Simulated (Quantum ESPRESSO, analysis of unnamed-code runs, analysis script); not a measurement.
### B_Al in AlN (P6_3mc): levels at two cutoffs (Quantum ESPRESSO)

The cell holds 72 atoms: 35 Al, 36 N and 1 B. Its edges and angles: a = 9.345 Å, b = 9.345 Å, c = 9.978 Å, α = 90.0°, β = 90.0°, γ = 120.0°. It derives from AlN (space group P6_3mc). Nearest the centre at fractional (0.444, 0.556, 0.500): B34 at 0.03 Å, N11 at 1.66 Å, N35 at 1.67 Å, N43 at 1.67 Å, N40 at 1.69 Å, Al45 at 3.01 Å, Al13 at 3.01 Å, Al37 at 3.01 Å. The cell carries charge +1.

```yaml
method: Quantum ESPRESSO plane-wave DFT, PBEsol, GBRV 1.5 PBEsol potentials; relaxation of all atoms of a defect supercell at fixed charge in a uniform background (and 2 further levels or steps)
program: Quantum ESPRESSO 7.5 and analysis script
settings_of_one_run: k points one point (1/4, 1/4, 1/4), cutoff 544.228 eV, 148 bands, valence Al: 3.0, N: 5.0, B: 3.0 e, potential kinds Al: us, N: us, B: us, pp set GBRV 1.5 PBEsol, ecut scale 0.9, cell from relaxed with Quantum ESPRESSO at this level in an earlier run
cost: 6 runs, 34 min in all on 4 MPI ranks of Arm Neoverse V1, shared host (the runs of this entry)
notes: The cell carries charge +1 in a uniform background. The program’s warnings: SCF correction compared to forces is large and the system is metallic, specify occupations. Of the steps between neighbouring charges, (+1/0) (-0.42 eV) and (0/−1) (4.90 eV) lie outside the gap. Where such a step puts a carrier into a host band, it costs more at these k-points than at the band edge (no band-filling term is applied), and its value means little; where the carrier stays bound, the too small gap or a large relaxation puts the step outside. Limits: one k-point off the zone centre stands for the whole zone; PBEsol makes the gap too small and tends to spread out bound carriers.
difference_in_the_gap: 0.037 eV
largest_difference_in_a_level: 0.012 eV
largest_difference_in_a_formation_energy: 0.013 eV
```

The corrected levels differ by at most 0.012 eV, at (0/−1), the gaps by 0.037 eV and the formation energies by 0.013 eV. The cutoff of 27 Ry gives no stable level inside the gap between charges −1 and +1 (the lowest state changes at (+1/0) -0.42 and (0/−1) 4.89 eV), in a gap of 4.04 eV.

[Logs are printed without paths, hosts, clocks, repeated set-up lines and the standing remarks that a program may print on its own settings, such as how far it seeks lower states.]

[Hosts, paths, dates, database ids (printed as entryN), source tags and the programs' standing remarks are cut or masked in the printed files.]
